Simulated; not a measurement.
# Charge state +1 of In_Ga in Ga2O3 (R-3c), part 2 of 2

One charge state (+1) of a substitutional impurity in Ga2O3 (R-3c), run in a cell of 80 host atoms with 1 Ga taken out and 1 In put in.

Plane-wave PAW DFT, PBEsol; relaxation and single points of a defect supercell at fixed charge in a uniform background.

So far: Starting point; Relaxation, PBEsol.

### Step 3. Levels and charges at this geometry

Level of this step: plane-wave PAW DFT, PBEsol; single point of a charged defect supercell on the structure relaxed with PBEsol; PAW set soft_1.

Defect states can disperse in a cell of this size, so the energy is taken again at a 2×2×2 shifted mesh, on the relaxed structure. This run also reports how far each state near the gap is spread, and the spin density at the nuclei.

The sampling is now a 2×2×2 shifted mesh.

Input file qp1_M1.point/input.yaml:

```yaml
crystal:
  checkpoint: "../qp1_M1.relax_smeared.run"
  host: checkpoint
total_charge: 1
basis:
  ecutwfc: 420
  xc_grid: 2
hamiltonian:
  xc: pbesol
  pseudopotentials: { kind: paw, paw: { folder: soft_1 }, xc_functional: pbe }
kpoints:
  mp_grid: { grid: [2, 2, 2], shift: [0.5, 0.5, 0.5] }
magnetization:
  spin_polarized: true
  initial_magnetization: 1
  spin_locking: { lock_magnetization: hard }
scf:
  occupations: { method: fermi_dirac, width: 0.01 }
  max_iter: 60
output:
  forces: true
  eigenvalues: true
  charged_corrections:
    epsilon: [4.48, 4.48, 4.34]
    static_epsilon: [13.08, 13.08, 18.82]
    defect_position: [0.572138, 0.572138, 0.572138]
  eigenstates: { localisation: true }
  populations: true
  efg: {}
checkpoint:
  read: "../qp1_M1.relax_smeared.run"
  write: "../qp1_M1.point.run"
  compress: false
  write_wavefunctions: false
  write_every: 100000
```

Run with:

```bash
> dft run input.yaml --threads 4 --pin off --max-ram 15073MiB --backend cpu --events-out ev --progress --plain --runs-dir out
```

Numbers of over 12 decimals in the logs are rounded to 6 here.

Output:

```text
[...]
crystal.checkpoint: the structure is that of <dir>, a `relax` run, at its step 5: its result, under pbesol at a charge of 1 e; 80 atoms read, 0 with a starting moment; crystal.structure_sha256 for this input is
In: output.efg is read without spin–orbit coupling, which moves field gradients at and beside such atoms by some per cent and up to a factor of two; PAW files take it under magnetization.noncollinear and magnetization.spin_orbit
[...]
Crystal: 80 atoms, lattice volume = 776.784 Å³
Basis set: ecut = 420 eV, 15215 PW (Γ), exchange–correlation on 144×144×144 points (8 copies of the dense FFT grid, shifted against one another)
Bands: 432, of which v1, the nominal top of the filled ones, is band 352 counted from 1 (351 counted from 0)
Symmetry: 1 space group operations
[...]
k-points: 4 of 8 (time reversal used)
[...]
Stability of the state it starts from, as read at its close in the collinear treatment: not read negative (Ritz values of 1 − χ₀K, real part plus size of imaginary part, from 0.89 to 1.1, by its mixing steps under no symmetry); [...]
Starting moments: Σ|m| = 1 μB on 80 of 80 sites; this step starts from the density that it was given
[...]
iter 1 solved again at ethr=9.18e-6 eV; its pass at ethr=3.10e-3 eV (dr2=6.45e-2 eV) is discarded
[...]
SCF iter  15: F=-148524.379673 eV  HF=-148524.379673 eV  |F-HF|=4.37e-9  |Δ(HF+E_count)|=   1.54e-9  Δρ=4.66e-7 (↑2.24e-7 ↓4.66e-7)  dr2=5.27e-9  dr2_m=1.99e-10  M=1.000 μB ∫|m|=1.116 μB  ethr=2.96e-12  ⟨swp⟩=2.0  Hψ=6291  notcnv=0
SCF 1 converged in 15 iterations: F = -148524.379673 eV  dr2 = 5.27e-9
[...]
SCF converged after 15 iterations
[...]
Magnetization: 1.0000 μB (352.0000 up, 351.0000 down)
Absolute magnetization: 1.1156 μB (∫|ρ↑−ρ↓|, with the PAW one-centre terms)
[...]
Per-site moments (μB) at R_I (Å): [(0.000271438, 0.797028), (0.000194116, 0.793682), (-3.6953044369646524e-5, 0.793641), [... 77 left out ...]
Free energy (F): -148524.379673 eV
[...]
Internal energy: -148524.371940 eV  (E = F + TS)
E sigma→0 (E₀):  -148524.375806 eV
Entropy (-TS):   -0.007733 eV (-0.097 meV/atom)
Fermi energy:    9.008878 (↑ 10.605571, ↓ 9.008604) eV
[...]
--- Forces (eV/Å), atoms counted from 1 ---
  atom   1  Ga    -0.00163153    -0.00207978     0.03806705
  atom   2  Ga     0.00002894    -0.00103385    -0.01311328
  [... 8 atoms left out ...]
  atom  11  Ga     0.00249188     0.07179608    -0.02543930
  [... 9 atoms left out ...]
  atom  21  Ga     0.05998934    -0.03698903    -0.02449309
  [... 13 atoms left out ...]
  atom  35  O     -0.03999565     0.02082963    -0.03091860
  [... 3 atoms left out ...]
  atom  39  O      0.00285507    -0.00446969    -0.01201469
  [... 17 atoms left out ...]
  atom  57  O     -0.00054093    -0.04231197    -0.03348791
  [... 2 atoms left out ...]
  atom  60  O      0.00220464     0.00345182    -0.00899145
  [... 5 atoms left out ...]
  atom  66  O      0.03522903     0.02403286    -0.03049925
  [... 1 atom left out ...]
  atom  68  O     -0.00780523     0.00363420    -0.00877495
  [... 4 atoms left out ...]
  atom  73  In     0.00077805    -0.00217535    -0.01483462
  atom  74  Ga    -0.00165009    -0.00373879    -0.07102920
  [... 6 atoms left out ...]
  max |Σ_I F_I| component: 4.58e-6 eV/Å
--- PAW observables at the nuclei: V_zz in 10²¹ V/m², potentials from the cell's mean, atoms counted from 1 ---
  [... 20 lines on atoms farther from the defect left out ...]
  atom  11  Ga V_zz =    +2.425406   η = 0.8261   by run symmetry: allowed
            electrostatic potential = -4134.814828 V   contact ρ = 191120.610225 e/Å³   contact ρ_s (e/Å³): all electrons -0.130029, valence -0.127465
  [... 18 lines on atoms farther from the defect left out ...]
  atom  21  Ga V_zz =    +2.425326   η = 0.8204   by run symmetry: allowed
[...]
atom  35  O  V_zz =    -4.612075   η = 0.2958   by run symmetry: allowed
[...]
atom  39  O  V_zz =    -4.325688   η = 0.7572   by run symmetry: allowed
[...]
atom  57  O  V_zz =    -4.613055   η = 0.2965   by run symmetry: allowed
[...]
atom  60  O  V_zz =    -4.337653   η = 0.7588   by run symmetry: allowed
[...]
atom  66  O  V_zz =    -4.613499   η = 0.2957   by run symmetry: allowed
[...]
atom  68  O  V_zz =    -4.345644   η = 0.7549   by run symmetry: allowed
[...]
atom  73  In V_zz =    +5.625161   η = 0.0083   by run symmetry: allowed
[...]
atom  74  Ga V_zz =    +4.126669   η = 0.0009   by run symmetry: allowed
[...]
F Makov-Payne    = n/a  (the rows are of the electrons' constant alone; dft place-levels tells what screens the charge)
[...]
--- Band table (eV; the first three rows and the last of 8) ---
[...]
[... further k-points left out ...]
--- Löwdin populations: 80 sites ---
  site symbol       q [e]    m [muB]
     0     Ga     11.9752    -0.0020
     1     Ga     11.9663    -0.0016
  [... 8 atoms left out ...]
    10     Ga     11.9719    -0.0035
  [... 9 atoms left out ...]
    20     Ga     11.9720    -0.0035
  [... 13 atoms left out ...]
    34      O      6.6403     0.0568
  [... 3 atoms left out ...]
    38      O      6.6322     0.0704
  [... 17 atoms left out ...]
    56      O      6.6402     0.0570
  [... 2 atoms left out ...]
    59      O      6.6326     0.0692
  [... 5 atoms left out ...]
    65      O      6.6399     0.0580
  [... 1 atom left out ...]
    67      O      6.6327     0.0691
  [... 4 atoms left out ...]
    72     In     11.7795    -0.0031
    73     Ga     11.9729    -0.0036
  [... 6 atoms left out ...]
  spilling = 0.002468 (of n_electrons = 703.000000)
```

The job ended after 6.3 min (4 threads of Arm Neoverse V1, shared host; peak memory 6.4 GiB).

In the SCF lines HF is the Harris–Foulkes energy and dr2 the Hartree energy of the density residual, in eV; the loop may stop once dr2 is under the threshold and the program's other checks hold. Hψ counts applications of the Hamiltonian.

Under PBEsol at a 2×2×2 shifted mesh the largest force component on this structure is 0.08 eV/Å.

From eigenstates.tsv, first k-point; energies on the run's zero. The participation number counts the atoms that a state is spread over, of 80; bands count from 0.

```csv
spin,band,energy (eV),occupation,participation,largest share on,share
down,346,8.871,1.00,34.5,O46,0.06
down,347,8.884,1.00,35.0,O38,0.05
down,348,8.896,1.00,33.9,O56,0.07
down,349,8.897,1.00,47.0,O8,0.03
down,350,8.983,0.93,24.7,O57,0.07
down,351,9.014,0.37,23.5,O39,0.08
down,352,12.253,0.00,79.4,In73,0.02
down,353,14.078,0.00,78.8,In73,0.02
down,354,15.171,0.00,24.4,In73,0.15
down,355,15.188,0.00,68.0,Ga21,0.03
down,356,15.233,0.00,68.9,Ga13,0.02
up,346,8.828,1.00,32.7,O17,0.07
up,347,8.856,1.00,35.1,O38,0.06
up,348,8.867,1.00,46.4,O59,0.03
up,349,8.868,1.00,39.4,O56,0.05
up,350,8.887,1.00,37.4,O66,0.05
up,351,8.909,1.00,29.2,O60,0.06
up,352,12.239,0.00,79.4,In73,0.02
up,353,14.060,0.00,78.6,In73,0.02
up,354,15.138,0.00,20.2,In73,0.18
up,355,15.176,0.00,67.8,Ga21,0.03
up,356,15.223,0.00,68.9,Ga41,0.02
```

Valence electrons by atom (Löwdin), nearest atoms first, with the excess over far atoms of the same element, which can also hold differences between inequivalent host sites (the log counts sites from 0):

```csv
atom,distance from the centre (Å),electrons,excess
In73,0.06,11.780,-
O57,2.08,6.640,0.006
O35,2.08,6.640,0.006
O66,2.09,6.640,0.006
O39,2.15,6.632,-0.002
O60,2.16,6.633,-0.002
O68,2.16,6.633,-0.001
Ga74,2.89,11.973,0.006
```

The largest moments in the atoms' spheres: O39 0.06, O60 0.06, O68 0.06, O66 0.05, O57 0.05, O35 0.05 μB.

Contact couplings A = (2/3) μ0 ge μB gN μN ρs / (2S h), for each element's most abundant magnetic isotope:

```csv
atom,isotope,distance from the centre (Å),contact spin density (e/Å³),A (MHz)
In73,115In,0.06,-1.04,-151.9
Ga4,69Ga,6.00,-0.255,-40.6
Ga41,69Ga,3.02,-0.130,-20.7
Ga11,69Ga,3.00,-0.130,-20.7
Ga21,69Ga,3.01,-0.129,-20.6
Ga42,69Ga,3.68,-0.119,-19.0
Ga12,69Ga,3.67,-0.118,-18.9
Ga22,69Ga,3.68,-0.118,-18.8
Ga74,69Ga,2.89,-0.117,-18.6
Ga32,69Ga,3.67,-0.114,-18.1
```

From the caveats of place-levels on the PBEsol run of this state at a 2×2×2 shifted mesh, each cut to its opening words:

- charge +1 (1 μB): it parts from the run at its places by a charge that spreads by about 2.5 Å along one vector (1.4 Å or more is wide), by its potential at epsilon [4.48, 4.48, [...]
- charge +1 (1 μB): a band-filling correction moves a carrier to the host's band edge, which changes its energy by -0.158 eV

### Step 4. Summary of results

| Quantity | Value |
| --- | --- |
| charge | +1 |
| total moment | 1.00 μB, locked in the input |
| energy gained in the first finished relaxation of this state as set up | 2.60 eV, from the randomly displaced start |
| largest displacement from the ideal sites | 0.15 Å |
| neighbours of In73 | O 2.06, O 2.06, O 2.06, O 2.20, O 2.20, O 2.20 Å |
| move of In73 off its site | 0.06 Å |
| states at the filling edge | filled in part |
| largest moment in an atom's sphere | 0.06 μB on O39; 2 others come within a tenth of that |

**Reading.** At charge +1 the cell relaxes by 2.60 eV from its start (a figure that depends in part on that start) in its first finished relaxation; after the last one (PBEsol) atoms stand up to 0.15 Å from the ideal sites. place-levels (PBEsol) holds charge +1 at 1 μB, and puts (+1/0) at 0.00 eV (with band filling) above the valence top, with a gap of 2.70 eV. The energy fell by 2.600 eV from the randomly displaced start; against the sites as typed, O57 ends farthest off, by 0.15 Å, once the mean shift is taken out. Against a neutral run at the same places, place-levels reads the difference in charge as wide (2.49 Å where it is widest against the cell, wide from 1.43 Å); the carrier so read can be that of either run. Under PBEsol at a 2×2×2 shifted mesh, some levels at the filling edge are filled in part, under a smearing of 0.01 eV. Under PBEsol at a 2×2×2 shifted mesh, the place-levels run that reads this state adds a band-filling term of -0.16 eV, which it does where it finds carriers beyond a band edge of the host. Under PBEsol the spin or a carrier reads as spread out; as far as it is, those hyperfine couplings shrink as the cell grows and aren't those of a centre alone. Fixed occupations did not converge here, and a width of 0.01 eV did. What this leaves open: PBEsol makes the gap too small and tends to spread out bound carriers; spin–orbit coupling, which can matter with heavy atoms, is left out.

[Logs are printed without paths, hosts, clocks, repeated set-up lines and the standing remarks that a program may print on its own settings, such as how far it seeks lower states.]

[Hosts, paths, dates, database ids (printed as entryN), source tags and the programs' standing remarks are cut or masked in the printed files.]

[A defect's name tells the site on which it was built; relaxed atoms can leave that site.]

[For some hosts the program warned that the k-mesh of the response run may be too coarse for force constants and the static dielectric constant; such warnings are not shown here.]
